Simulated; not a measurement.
# HfS2 (P-3m1): thermal expansion from first principles, part 2 of 2

How much does HfS2 expand with temperature? The starting cell is a computed one from a database.

DFT LDA, scalar-relativistic, plane waves, PAW; PAW set soft_1.

So far. Step 2 (A first coarse run): The start is under -3.9 GPa at this level and looks like an insulator or semiconductor on this mesh. Step 5 (Tight relaxation): The residual pressure is 0.0048 GPa, small enough for phonons. The relaxed cell has a = 3.557, c = 5.680 Å (conventional setting).

## (6) Phonons on strained cells

The study relaxes the crystal at several strains, solves the phonons on some of them and minimises the free energy at each temperature (static energy, vibrations, the electrons in a metal, and PV under a set pressure); the q-mesh sets how far the force constants reach.

input.yaml

```yaml
crystal:
  lattice:
    - [3.5566268362, 0.0, 0.0]
    - [-1.7783134181, 3.0801291919, 0.0]
    - [0.0, 0.0, 5.6802151415]
  atoms:
    - { symbol: Hf, position: [0.0, 0.0, 0.0] }
    - { symbol: S, position: [0.6666666667, 0.3333333333, 0.7454723237] }
    - { symbol: S, position: [0.3333333333, 0.6666666667, 0.2545276763] }
kpoints:
  mp_grid: { grid: [9, 9, 6] }
hamiltonian:
  xc: lda
  pseudopotentials: { kind: paw, paw: { folder: soft_1 }, xc_functional: pbe }
scf:
  occupations: { method: fixed }
  lower_state_search: "off"
output:
  eigenvalues: true
phonons:
  method: dfpt
  qmesh: [3, 3, 2]
  temperatures: { t_max: 800.0, t_step: 50 }
  thermal_expansion: {}
```

On the command line:

```bash
$ dft run input.yaml --threads 18 --pin off --max-ram 92160MiB --backend cuda --events-out ev --progress --plain --runs-dir out --max-vram 78GiB
```

Numbers of over 12 decimals in the logs are rounded to 6 here.

Log:

```text
Warning: phonons: the dynamical matrix that this run interpolates holds no multipole term above the dipole-dipole one, and a site of this crystal is no centre of inversion, so its interpolated transverse optical and acoustic branches and sound speeds can stay off near Gamma, and the density of states and the thermodynamics with them. What a run solves at a wave vector of phonons.qpoints, Gamma apart, where the deck admits one, is free of this, and under fd what a larger phonons.supercell samples
[...]
Crystal: 3 atoms, lattice volume = 62.226 Å³
Basis set: ecut = 487.2 eV, 1509 PW (Γ), exchange–correlation on 54×54×90 points (8 copies of the dense FFT grid, shifted against one another)
Bands: 23, of which v1, the nominal top of the filled ones, is band 19 counted from 1 (18 counted from 0)
Symmetry: 12 space group operations
[...]
k-points: 62 of 486
[...]
SCF iter   1: F=—  HF=-17223.362780 eV  |F-HF|=—  |Δ(HF+E_count)|=         —  Δρ=6.83e-2  dr2=9.42e0  ethr=3.10e-3  ⟨swp⟩=4.3  Hψ=5736  notcnv=0  defer=114
[...]
SCF iter   2: F=—  HF=-17221.585645 eV  |F-HF|=—  |Δ(HF+E_count)|=    1.78e0  Δρ=2.46e-2  dr2=6.79e-1  ethr=3.10e-3  ⟨swp⟩=3.0  Hψ=3343  notcnv=0  defer=104
[...]
SCF iter  12: F=-17221.315542 eV  HF=-17221.315542 eV  |F-HF|=7.28e-12  |Δ(HF+E_count)|=  7.28e-12  Δρ=7.96e-8  dr2=3.06e-12  ethr=1.00e-12  ⟨swp⟩=10.1  Hψ=10854  notcnv=0
SCF 1 converged in 12 iterations: F = -17221.315542 eV  dr2 = 3.06e-12
[...]
relax step   1: F+E_penalty+E_count = -17221.31554218 eV  Δ(F+E_penalty+E_count) = +0.000e0 eV  max|allowed force component| = 5.609e-4 eV/Å  Δτ_max = 0.0000 Å  (12 SCF iters, accepted)
[...]
SCF iter   2: F=—  HF=-17221.315542 eV  |F-HF|=—  |Δ(HF+E_count)|=   1.38e-9  Δρ=1.73e-6  dr2=2.01e-9  ethr=1.57e-11  ⟨swp⟩=1.7  Hψ=1532  notcnv=0
[...]
SCF 2 converged in 5 iterations: F = -17221.315542 eV  dr2 = 4.35e-12
relax step   2: F+E_penalty+E_count = -17221.31554219 eV  Δ(F+E_penalty+E_count) = -3.085e-9 eV  max|allowed force component| = 5.236e-4 eV/Å  Δτ_max = 0.0001 Å  (5 SCF iters, accepted)
[...]
SCF 3 converged in 4 iterations: F = -17221.315542 eV  dr2 = 8.83e-12
relax step   3: F+E_penalty+E_count = -17221.31554221 eV  Δ(F+E_penalty+E_count) = -2.100e-8 eV  max|allowed force component| = 2.743e-7 eV/Å  Δτ_max = 0.0000 Å  (4 SCF iters, accepted)
SCF converged after 4 iterations
[...]
thermal expansion: electrons of cell 19
thermal expansion, electrons of cell 19: device memory: the entry about to start is reckoned to put 2.1 GiB on a device that reports 181.7 GiB free (of which the cap on the GPU budget leaves the run 78.0 GiB)
thermal expansion: phonons of cell 9
thermal expansion, phonons of cell 9: device memory: the entry about to start is reckoned to put 2.0 GiB on a device that reports 181.7 GiB free (of which the cap on the GPU budget leaves the run 78.0 GiB)
thermal expansion: phonons of cell 10
[...]
thermal expansion: phonons of cell 11
[...]
thermal expansion: phonons of cell 12
[...]
thermal expansion: phonons of cell 13
[...]
thermal expansion: phonons of cell 14
[...]
WARN: thermal expansion: metallic_iterate in the relaxation of 4 cells: 3, 4, 15, 16
--- Relaxed structure (3 steps of the walk, 3 accepted, 0 SCFs on fresh bases) ---
  F+E_penalty+E_count = -17221.31554221 eV   max|allowed force component| = 2.743e-7 eV/Å
  atoms:
    - { symbol: Hf, position: [0, 0, 0.0] }
    - { symbol: S, position: [0.666667, 0.333333, 0.745480] }
    - { symbol: S, position: [0.333333, 0.666667, 0.254520] }
--- Thermal expansion: 19 cells in 3 rounds, 0 GPa ---
  no lower state was looked for at cell 6: scf.lower_state_search: off
  without vibrations: a 3.55662, b 3.55662, c 5.67996 Å, V 62.2230 Å³, B 33.13 GPa
  at 0 K: a 3.56160, b 3.56160, c 5.68968 Å, V 62.5042 Å³, B 32.69 GPa
  zero-point expansion: a +0.140, b +0.140, c +0.171, V +0.452 %
      T/K        a/Å        b/Å        c/Å       V/Å³ | expansion of a, b, c, V (1e-6/K)   | that of V in the mean from 25 °C | C_P, C_V (J/mol K of the cell) | B_T, B_S (GPa)
     0.00    3.56160    3.56160    5.68968    62.5042 |    0.00    0.00    0.00    0.00 |   28.44 |     0.000     0.000 |    32.69    32.69
   100.00    3.56263    3.56263    5.69544    62.6036 |    5.92    5.92   15.37   27.22 |   34.84 |    37.948    37.858 |    32.20    32.28
   200.00    3.56535    3.56535    5.70522    62.8068 |    8.79    8.79   18.34   35.91 |   37.50 |    60.812    60.505 |    31.49    31.65
   298.15    3.56862    3.56862    5.71579    63.0388 |    9.78    9.78   19.23   38.79 |       - |    68.306    67.782 |    30.77    31.01
   350.00    3.57046    3.57046    5.72152    63.1671 |   10.08   10.08   19.43   39.59 |   39.25 |    70.280    69.646 |    30.39    30.67
   450.00    3.57414    3.57414    5.73271    63.4210 |   10.47   10.47   19.60   40.54 |   39.92 |    72.552    71.713 |    29.68    30.03
   550.00    3.57793    3.57793    5.74397    63.6806 |   10.75   10.75   19.60   41.11 |   40.42 |    73.866    72.832 |    28.99    29.40
   650.00    3.58183    3.58183    5.75521    63.9442 |   10.99   10.99   19.49   41.48 |   40.82 |    74.746    73.527 |    28.31    28.78
   750.00    3.58580    3.58580    5.76639    64.2108 |   11.21   11.21   19.30   41.72 |   41.14 |    75.409    74.013 |    27.66    28.19
   800.00    3.58782    3.58782    5.77194    64.3450 |   11.31   11.31   19.18   41.81 |   41.29 |    75.694    74.213 |    27.35    27.89
  stiffness (GPa) against the strains that keep the symmetry, 3 along the crystal's axis
    without vibrations: C11 + C12 178.82, C13 7.45, C33 44.85
  the static fit leaves 0.001 meV an atom of the energies and, of the stresses, 0.000 GPa of each cell's largest along a strain (root mean squares over the cells), whose Pulay part it has at -0.019 GPa
  vibrations' free energy: its fit leaves 0.0004 meV an atom at the most
  the electrons' free energy at temperature is in it; its fit leaves 0.0011 meV an atom at the most
  free energies summed between the sampled wave vectors
  estimated error of the fitted expansion in any direction: up to 0.619e-6/K, at 800 K (an estimate, not a bound: it was exceeded on models of known expansion)
  by sums over the sampled wave vectors an expansion of the volume parts by up to 6.33e-6/K
  by a static energy of one degree less an expansion of the volume parts by up to 0.54e-6/K
  band gaps on the cells' k-points are 0.465 to 0.959 eV
  metallic_iterate in the relaxation of 4 cells: 3, 4, 15, 16
```

Wall time 3.5 min (1 × NVIDIA GB200 with 18 threads of Arm Neoverse V2, shared host); peak memory 4.1 GiB; 17 min of CPU time.

Numbers from this step:

| Property | Result |
| --- | --- |
| pressure | -0.001189 GPa |
| gap on the k-mesh | 0.6154 eV |
| volume expansion coefficient at 298 K | 38.79 1e-6/K |
| C_P at 298 K | 22.77 J/mol-atom/K |
| entropy at 298 K | 30.06 J/mol-atom/K |
| isothermal bulk modulus at 298 K | 30.77 GPa |
| Grüneisen parameter at 298 K | 0.6685 |
| volume at 298 K | 21.01 Å³/atom |
| principal linear expansion coefficients at 298 K | 9.781, 9.781, 19.23 1e-6/K |

Strained cells of the study; zero-point energy where phonons were solved; the pressures are stresses at a fixed cutoff and can carry an offset from the finite basis. Expansion cells, by row:

```csv
cell,|a| (Å),|b| (Å),|c| (Å),V (Å³/atom),E - E_lowest (meV/atom),"pressure, compression positive (GPa)",gap (eV),zero-point energy (meV/atom)
1,3.557,3.557,5.68,20.74,0,-0.02,0.6154,-
2,3.585,3.585,5.726,21.24,1.745,-1.107,0.7313,-
3,3.528,3.528,5.635,20.25,1.809,1.192,0.4938,-
4,3.539,3.539,5.736,20.74,0.743,0.41,0.6382,-
5,3.574,3.574,5.625,20.74,0.741,-0.417,0.5958,-
6,3.557,3.557,5.682,20.75,0,-0.03,0.6178,39.39
7,3.575,3.575,5.711,21.06,0.709,-0.723,0.691,38.99
8,3.548,3.548,5.71,20.75,0.193,0.181,0.6289,39.49
9,3.567,3.567,5.726,21.03,0.421,-0.521,0.6907,39.1
10,3.578,3.578,5.769,21.32,1.586,-0.969,0.7619,38.83
11,3.588,3.588,5.813,21.61,3.43,-1.379,0.826,38.56
12,3.599,3.599,5.858,21.9,5.896,-1.754,0.8781,38.31
13,3.591,3.591,5.753,21.42,2.752,-1.356,0.7733,38.6
14,3.585,3.585,5.875,21.8,4.5,-1.373,0.8631,38.54
15,3.521,3.521,5.626,20.14,2.807,1.505,0.4649,-
16,3.539,3.539,5.654,20.44,0.682,0.711,0.5425,-
17,3.615,3.615,5.929,22.37,10.97,-2.288,0.9591,-
18,3.551,3.551,5.803,21.12,1.181,-0.168,0.7399,-
19,3.604,3.604,5.736,21.51,4.546,-1.734,0.7852,-
```

Quasi-harmonic; a, b, c are the run's own cell vectors. Expansion, by row:

```csv
T (K),a (Å),b (Å),c (Å),alpha (deg),beta (deg),gamma (deg),cell volume (Å³/cell),alpha_a (1e-6/K),alpha_b (1e-6/K),alpha_c (1e-6/K),alpha_V (1e-6/K),C_P (J/mol-atom/K),C_V (J/mol-atom/K),S (J/mol-atom/K),B_T (GPa),B_S (GPa),Grueneisen,extrapolation,fit error (1e-6/K)
0,3.562,3.562,5.69,90,90,120,62.5,0,0,0,0,0,0,0,32.69,32.69,-,0,0
50,3.562,3.562,5.691,90,90,120,62.53,3.02,3.02,11.93,17.97,5.734,5.728,3.705,32.52,32.56,1.281,0,0.14
100,3.563,3.563,5.695,90,90,120,62.6,5.92,5.92,15.37,27.22,12.65,12.62,9.823,32.2,32.28,0.873,0,0.2
150,3.564,3.564,5.7,90,90,120,62.7,7.76,7.76,17.3,32.82,17.54,17.47,15.97,31.85,31.97,0.753,0,0.25
200,3.565,3.565,5.705,90,90,120,62.81,8.79,8.79,18.34,35.91,20.27,20.17,21.42,31.49,31.65,0.707,0,0.29
250,3.567,3.567,5.711,90,90,120,62.92,9.4,9.4,18.91,37.7,21.84,21.7,26.13,31.12,31.32,0.683,0,0.32
298.1,3.569,3.569,5.716,90,90,120,63.04,9.78,9.78,19.23,38.79,22.77,22.59,30.06,30.77,31.01,0.668,0,0.36
300,3.569,3.569,5.716,90,90,120,63.04,9.79,9.79,19.24,38.83,22.8,22.62,30.2,30.75,30.99,0.668,0,0.36
350,3.57,3.57,5.722,90,90,120,63.17,10.08,10.08,19.43,39.59,23.43,23.21,33.77,30.39,30.67,0.657,0,0.4
400,3.572,3.572,5.727,90,90,120,63.29,10.29,10.29,19.55,40.13,23.86,23.62,36.93,30.03,30.35,0.648,0,0.43
450,3.574,3.574,5.733,90,90,120,63.42,10.47,10.47,19.6,40.54,24.18,23.9,39.76,29.68,30.03,0.641,0,0.46
500,3.576,3.576,5.738,90,90,120,63.55,10.62,10.62,19.62,40.86,24.43,24.12,42.32,29.33,29.71,0.634,0,0.48
550,3.578,3.578,5.744,90,90,120,63.68,10.75,10.75,19.6,41.11,24.62,24.28,44.66,28.99,29.4,0.627,0,0.5
600,3.58,3.58,5.75,90,90,120,63.81,10.88,10.88,19.56,41.31,24.78,24.41,46.8,28.65,29.09,0.621,0,0.5
650,3.582,3.582,5.755,90,90,120,63.94,10.99,10.99,19.49,41.48,24.91,24.51,48.79,28.31,28.78,0.615,0,0.51
700,3.584,3.584,5.761,90,90,120,64.08,11.1,11.1,19.41,41.61,25.03,24.6,50.64,27.99,28.48,0.609,0,0.52
750,3.586,3.586,5.766,90,90,120,64.21,11.21,11.21,19.3,41.72,25.14,24.67,52.38,27.66,28.19,0.603,0,0.56
800,3.588,3.588,5.772,90,90,120,64.34,11.31,11.31,19.18,41.81,25.23,24.74,54,27.35,27.89,0.597,0,0.62
```

The expansion coefficient by temperature; values in 1e-6/K:

| temperature (K) | volume | principal 1 | principal 3 |
| --- | --- | --- | --- |
| 0 | 0 | 0 | 0 |
| 50 | 18.0 | 3.02 | 11.9 |
| 100 | 27.2 | 5.92 | 15.4 |
| 150 | 32.8 | 7.76 | 17.3 |
| 200 | 35.9 | 8.79 | 18.3 |
| 250 | 37.7 | 9.4 | 18.9 |
| 298 | 38.8 | 9.78 | 19.2 |
| 300 | 38.8 | 9.79 | 19.2 |
| 350 | 39.6 | 10.1 | 19.4 |
| 400 | 40.1 | 10.3 | 19.6 |
| 450 | 40.5 | 10.5 | 19.6 |
| 500 | 40.9 | 10.6 | 19.6 |
| 550 | 41.1 | 10.8 | 19.6 |
| 600 | 41.3 | 10.9 | 19.6 |
| 650 | 41.5 | 11.0 | 19.5 |
| 700 | 41.6 | 11.1 | 19.4 |
| 750 | 41.7 | 11.2 | 19.3 |
| 800 | 41.8 | 11.3 | 19.2 |

At 298 K the volume expansion is 38.8 × 10⁻⁶/K and B_T is 30.8 GPa. The program raised the cutoff to 487.2 eV by itself: with no cutoff typed, the study takes about 1.16 times the default for its relaxations and scales it with the volume for the phonons.

## (7) Outcome

| Quantity | Value |
| --- | --- |
| settings of these figures | LDA, 487.2 eV, k 9×9×6, q 3×3×2 |
| volume expansion coefficient at 298 K | 38.79 1e-6/K |
| C_P at 298 K | 22.77 J/mol-atom/K |
| entropy at 298 K | 30.06 J/mol-atom/K |
| isothermal bulk modulus at 298 K | 30.77 GPa |
| Grüneisen parameter at 298 K | 0.6685 |
| volume at 298 K | 21.01 Å³/atom |
| principal linear expansion coefficients at 298 K | 9.781, 9.781, 19.23 1e-6/K |

**Reading.** Near room temperature HfS2 expands by 38.8 × 10⁻⁶/K in volume by LDA, with C_P = 22.8 J/(mol K) per mole of atoms and B_T = 30.8 GPa. The expansion is anisotropic: the principal values at 298 K run from 9.78 to 19.2 × 10⁻⁶/K. C_P at room temperature is 91 % of the classical 3R an atom, so the stiffest modes are still partly frozen out. The interpolation has no quadrupole term, so branches near the zone centre are less sure, since this crystal has sites that are not centres of inversion. The PAW files were made for PBE and are used here under another functional, for which the program regenerates the frozen cores.

[Logs are printed without paths, hosts, clocks, repeated set-up lines and the standing remarks that a program may print on its own settings, such as how far it seeks lower states.]

[Hosts, paths, dates, database ids (printed as entryN), source tags and the programs' standing remarks are cut or masked in the printed files.]

[A step with changed settings may run another functional than the one named; its input shows which.]
